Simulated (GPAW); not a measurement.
## Optical spectrum of PtS2, level by level

How far do the settings move the optical read-outs of PtS2?

Main program and level: GPAW 26.7.0; DFT, PBE, plane-wave PAW (GPAW data sets), scalar-relativistic, RPA, optical limit.

Report form: the programs' logs are mostly left out.

## (1) Set-up

It takes space group P-3m1 (No. 164, trigonal). The conventional cell has a = 3.543 Å, b = 3.543 Å, c = 5.039 Å, α = 90.00°, β = 90.00°, γ = 120.00°. Nearest to Pt lie 6 S at 2.34 Å. Nearest to S lie 3 Pt at 2.34 Å. Farther neighbours and most contacts between anions are not listed.

## (2) Ground state

The self-consistent density comes first; it also tells whether there is a gap, which decides the occupations and the need for a Drude term.

This step: DFT, PBE, plane-wave PAW (GPAW data sets), scalar-relativistic, ground state (GPAW 26.7.0).

gs.py

```python
from ase import Atoms
from ase.dft.bandgap import bandgap
from gpaw import GPAW, PW, FermiDirac

atoms = Atoms(['Pt', 'S', 'S'],
              cell=[[3.543200000006, 0.000000000000, 0.000000000000],
                    [-1.771600000003, 3.068501210694, 0.000000000000],
                    [0.000000000000, 0.000000000000, 5.038800000000]],
              scaled_positions=[[0.000000000000, 0.000000000000, 0.000000000000],
                                [0.666666666667, 0.333333333333, 0.773000000000],
                                [0.333333333333, 0.666666666667, 0.227000000000]],
              pbc=[True, True, True])
atoms.calc = GPAW(mode=PW(400), xc='PBE', kpts={'size': (9, 9, 5), 'gamma': True},
                  occupations=FermiDirac(0.05), maxiter=150, txt='gs.txt')
print('energy (eV)', atoms.get_potential_energy())
print('Fermi level (eV)', atoms.calc.get_fermi_level())
print('valence electrons', atoms.calc.get_number_of_electrons())
print('gap (eV)', bandgap(atoms.calc, output=None)[0])
print('direct gap (eV)', bandgap(atoms.calc, direct=True, output=None)[0])
atoms.calc.write('gs.gpw')
```

The run is started by

```bash
$ OMP_NUM_THREADS=1 python gs.py
```

It took 20 s on 1 thread of Arm Neoverse V1, shared host; peak memory 0.17 GiB.

This step gave:

| Quantity | Value |
| --- | --- |
| energy | -15.44 eV |
| Fermi energy | 7.869 eV |
| gap on the k-mesh | 0.9917 eV |
| direct gap on the mesh | 1.041 eV |
| electrons | 28 |

There is a gap, 0.99 eV on this mesh (points off the mesh can give less), so no carriers' term is needed.

## (3) Bands for the response

At the fixed density, many empty bands are solved on the mesh of the response, since the spectrum sums over them.

This step: DFT, PBE, plane-wave PAW (GPAW data sets), scalar-relativistic, bands at fixed density (GPAW 26.7.0).

nscf.py

```python
from ase.dft.bandgap import bandgap
from gpaw import GPAW, FermiDirac

calc = GPAW('gs.gpw').fixed_density(kpts={'size': (18, 18, 12), 'gamma': True}, nbands=48, convergence={'bands': 42},
                                    occupations=FermiDirac(0.001), txt='nscf.txt')
print('gap (eV)', bandgap(calc, output=None)[0])
print('direct gap (eV)', bandgap(calc, direct=True, output=None)[0])
print('top band over the Fermi level (eV)', min(calc.get_eigenvalues(kpt=k)[41] for k in range(len(calc.get_ibz_k_points()))) - calc.get_fermi_level())
calc.write('full.gpw', mode='all')
```

The run is started by

```bash
$ OMP_NUM_THREADS=1 python nscf.py
```

The job ended after 7.9 min (1 thread; peak memory 0.55 GiB).

Read-outs, printed or worked out from the files:

| Property | Result |
| --- | --- |
| gap on the k-mesh | 0.7042 eV |
| direct gap on the mesh | 0.9471 eV |

## (4) Dielectric function, RPA

Transitions between filled and empty bands, summed over the zone, give the optical response, so mesh, band count and broadening shape it.

The induced potential is part of this response.

This step: DFT, PBE, plane-wave PAW (GPAW data sets), scalar-relativistic, RPA, optical limit (GPAW 26.7.0).

df.py

```python
from gpaw.response.df import DielectricFunction

df = DielectricFunction('full.gpw', frequencies={'type': 'nonlinear', 'domega0': 0.03, 'omega2': 8},
                        ecut=50,
                        eta=0.2,
                        nbands=42,
                        txt='df.txt')
for direction in ['x', 'z']:
    df.get_dielectric_function(xc='RPA', direction=direction, filename=f'df_{direction}.csv')
```

The run is started by

```bash
$ OMP_NUM_THREADS=1 python df.py
```

Run time: 68 s. Hardware: 1 thread; peak memory 0.32 GiB.

This step gave:

```
electronic dielectric constant ε∞, mean over x, y and z (by symmetry where fewer were run) : 14.14
```

Sum at mesh points, not converged in k; values under the direct gap are tails of Lorentzian lines. Table of Im ε by photon energy; read off at these points:

```
photon energy (eV)  E ∥ x  E ∥ z
              0.00      0      0
              0.50  0.632  0.531
              1.00   2.45   3.10
              1.50   9.92   6.60
              1.63   13.0   7.07
              2.00   15.5   5.80
              2.43   17.4   4.94
              2.50   17.4   4.94
              3.00   15.3   5.69
              3.50   13.7   5.17
              4.00   9.92   2.77
              4.50   6.81   1.85
              5.00   4.73   1.32
              5.50   4.36   1.61
              6.00   4.63   3.13
              6.50   4.89   3.45
              6.71   5.42   3.59
              7.00   6.05   3.43
              7.50   6.65   3.07
              7.91   6.87   3.01
              8.00   6.84   2.96
              8.50   5.88   2.84
              9.00   4.08   3.17
              9.50   2.73   3.22
             10.00   2.23   2.93
             10.50   2.38   3.19
             11.00   2.48   3.03
             11.50   2.59   3.11
             12.00   2.88   3.45
             12.50   3.05   3.08
             13.00   2.73   2.91
             13.50   2.33   2.55
             14.00   2.02   2.29
             14.50   1.69   2.09
             15.00   1.49   2.04
             15.50   1.37   1.94
             16.00   1.22   1.85
             16.50   1.15   1.78
             17.00   1.08   1.73
             17.50  0.954   1.56
             18.00  0.830   1.47
             18.50  0.759   1.33
             19.00  0.694   1.23
             19.50  0.656   1.20
```

The most distinct maxima of the Im ε (E ∥ x) lie at 2.43 and 7.91 eV, the highest at 2.43 eV. 

## (5) Local-field cutoff, 20 eV

Local fields come from the short-wavelength part of the response; the cutoff sets how many plane waves describe it.

df.py

```python
from gpaw.response.df import DielectricFunction

df = DielectricFunction('full.gpw', frequencies={'type': 'nonlinear', 'domega0': 0.03, 'omega2': 8},
                        ecut=20,
                        eta=0.2,
                        nbands=42,
                        txt='df.txt')
for direction in ['z']:
    df.get_dielectric_function(xc='RPA', direction=direction, filename=f'df_{direction}.csv')
```

The run is started by

```bash
$ OMP_NUM_THREADS=1 python df.py
```

Wall time 68 s (1 thread); peak memory 0.28 GiB.

This step gave:

| Quantity | Value |
| --- | --- |
| electronic dielectric constant ε∞ along z | 9.405 |

The local-field cutoff is low, so local fields may not be converged.

The runs together. Im ε against photon energy; read off at these points:

```
photon energy (eV)  base run  local-field cutoff, 20 eV
               0.0         0                          0
               1.0      3.10                       3.09
               1.6      7.05                       6.98
               2.0      5.80                       5.71
               3.0      5.69                       5.68
               3.2      5.81                       5.79
               4.0      2.77                       2.79
               5.0      1.32                       1.33
               6.0      3.13                       3.17
               6.7      3.59                       3.64
               7.0      3.43                       3.54
               8.0      2.96                       3.08
               9.0      3.17                       3.42
              10.0      2.93                       3.48
              11.0      3.03                       4.21
              11.8      3.40                       4.76
              12.0      3.45                       4.61
              13.0      2.91                       3.56
              14.0      2.29                       2.67
              15.0      2.04                       2.39
              16.0      1.85                       1.73
              17.0      1.73                       1.35
              18.0      1.47                       1.10
              19.0      1.23                      0.903
```

ε∞ along z goes from 9.25 to 9.40, at about the same cost with the bands' step included (this step alone took 68 s, against 68 s). The two runs hold different numbers of directions, so their times don't compare closely.

## (6) Broadening, 0.02 eV

The broadening is typed; it stands in for lifetimes and for the finite mesh, and it sets peak heights.

df.py

```python
from gpaw.response.df import DielectricFunction

df = DielectricFunction('full.gpw', frequencies={'type': 'nonlinear', 'domega0': 0.03, 'omega2': 8},
                        ecut=50,
                        eta=0.02,
                        nbands=42,
                        txt='df.txt')
for direction in ['x']:
    df.get_dielectric_function(xc='RPA', direction=direction, filename=f'df_{direction}.csv')
```

The run is started by

```bash
$ OMP_NUM_THREADS=1 python df.py
```

Wall time 69 s (1 thread); peak memory 0.32 GiB.

Read-outs, printed or worked out from the files:

```
electronic dielectric constant ε∞ along x : 16.70
```

The Im ε has structure finer than the step of the table below, so its rows give means over 0.5 eV, whole bins alone (the curve runs from 0 to 19.9 eV). Peaks (eV: height): base run 2.43: 17.4, 7.91: 6.87; broadening, 0.02 eV 1.77: 25.8, 2.21: 22.9, 2.36: 23.8, 2.51: 21.5, 2.94: 18.9, 3.34: 19.3, 8.03: 7.94.

The runs together. The Im ε by photon energy; means over each step:

```
photon energy (eV)  base run  broadening, 0.02 eV
               0.5     0.669               0.0707
               1.0      2.65                 1.15
               1.5      9.89                 11.2
               2.0      15.7                 18.0
               2.5      17.2                 19.8
               3.0      15.3                 15.9
               3.5      13.5                 15.3
               4.0      9.98                 10.2
               4.5      6.86                 6.53
               5.0      4.79                 4.10
               5.5      4.38                 3.99
               6.0      4.61                 4.54
               6.5      4.94                 4.70
               7.0      6.01                 6.27
               7.5      6.65                 7.16
               8.0      6.76                 7.37
               8.5      5.82                 6.29
               9.0      4.11                 4.04
               9.5      2.78                 2.42
              10.0      2.27                 1.92
              10.5      2.37                 2.30
              11.0      2.48                 2.41
              11.5      2.61                 2.56
              12.0      2.86                 2.95
              12.5      3.01                 3.23
              13.0      2.73                 2.83
              13.5      2.33                 2.34
              14.0      2.02                 2.03
              14.5      1.70                 1.65
              15.0      1.49                 1.44
              15.5      1.36                 1.35
              16.0      1.22                 1.17
              16.5      1.15                 1.13
              17.0      1.08                 1.08
              17.5     0.958                0.939
              18.0     0.834                0.794
              18.5     0.758                0.735
              19.0     0.695                0.666
              19.5     0.656                0.637
```

ε∞ along x goes from 16.6 to 16.7, at about the same cost with the bands' step included (this step alone took 69 s, against 68 s). The two runs hold different numbers of directions, so their times don't compare closely.

## (7) One more variant

In this try the input is made faulty on purpose, to show what that does.

Edit df.py of step 6 so:

```diff
@@ -3,4 +3,4 @@
 df = DielectricFunction('full.gpw', frequencies={'type': 'nonlinear', 'domega0': 0.03, 'omega2': 8},
-                        ecut=50,
-                        eta=0.02,
+                        ecut=1,
+                        eta=0.2,
                         nbands=42,
```

The run is started by

```bash
$ OMP_NUM_THREADS=1 python df.py
```

Elapsed: 70 s, on 1 thread; peak memory 0.28 GiB.

The run finished. A setting was moved off its sound value on purpose, so it serves as a test and not as the result.

The fault put into the input: a local-field cutoff so low that hardly any G vector is left.

The base run's input doesn't have this fault.

ε∞ along x goes from 16.6 to 18.0, at about the same cost with the bands' step included (this step alone took 70 s, against 68 s).

The runs together. Table of Im ε by photon energy; read off at these points:

```
photon energy (eV)  sound run  this run
              0.00          0         0
              0.50      0.632     0.706
              1.00       2.45      2.72
              1.50       9.92      11.2
              2.00       15.5      17.8
              2.36       17.4      19.5
              2.43       17.4      19.5
              2.50       17.4      19.4
              3.00       15.3      16.8
              3.50       13.7      14.4
              4.00       9.92     10.00
              4.50       6.81      6.83
              5.00       4.73      4.77
              5.50       4.36      4.43
              6.00       4.63      4.70
              6.50       4.89      5.11
              7.00       6.05      6.41
              7.50       6.65      6.84
              7.91       6.87      6.98
              8.00       6.84      6.95
              8.50       5.88      6.08
              9.00       4.08      4.29
              9.50       2.73      3.00
             10.00       2.23      2.63
             10.50       2.38      3.01
             11.00       2.48      3.13
             11.50       2.59      3.33
             12.00       2.88      3.72
             12.50       3.05      3.78
             13.00       2.73      3.15
             13.50       2.33      2.69
             14.00       2.02      2.33
             14.50       1.69      1.98
             15.00       1.49      1.82
             15.50       1.37      1.53
             16.00       1.22      1.19
             16.50       1.15      1.00
             17.00       1.08     0.846
             17.50      0.954     0.727
             18.00      0.830     0.648
             18.50      0.759     0.578
             19.00      0.694     0.486
             19.50      0.656     0.424
```

## (8) Bootstrap kernel with scissors of 1 eV

A long-range kernel whose strength is iterated with ε.

This step: DFT, PBE, plane-wave PAW (GPAW data sets), scalar-relativistic, linear-response TDDFT with the bootstrap kernel, optical limit (GPAW 26.7.0).

df.py

```python
from gpaw.response.df import DielectricFunction

df = DielectricFunction('full.gpw', frequencies={'type': 'nonlinear', 'domega0': 0.03, 'omega2': 8},
                        ecut=50,
                        eta=0.2,
                        nbands=42,
                        eshift=1,
                        txt='df.txt')
for direction in ['x']:
    df.get_dielectric_function(xc='Bootstrap', direction=direction, filename=f'df_{direction}.csv')
```

The run is started by

```bash
$ OMP_NUM_THREADS=1 python df.py
```

The job ended after 73 s (1 thread; peak memory 0.32 GiB).

Numbers from this step:

- electronic dielectric constant ε∞ along x: 13.52
- main peak of Im epsilon, first axis: 3.278 eV

(Continued in part 2 of 2.)

[Machine, clock and banner lines and Python warnings are left out of the logs.]

[Logs are printed without paths, hosts, clocks, repeated set-up lines and the standing remarks that a program may print on its own settings, such as how far it seeks lower states.]

[Hosts, paths, dates, database ids (printed as entryN), source tags and the programs' standing remarks are cut or masked in the printed files.]
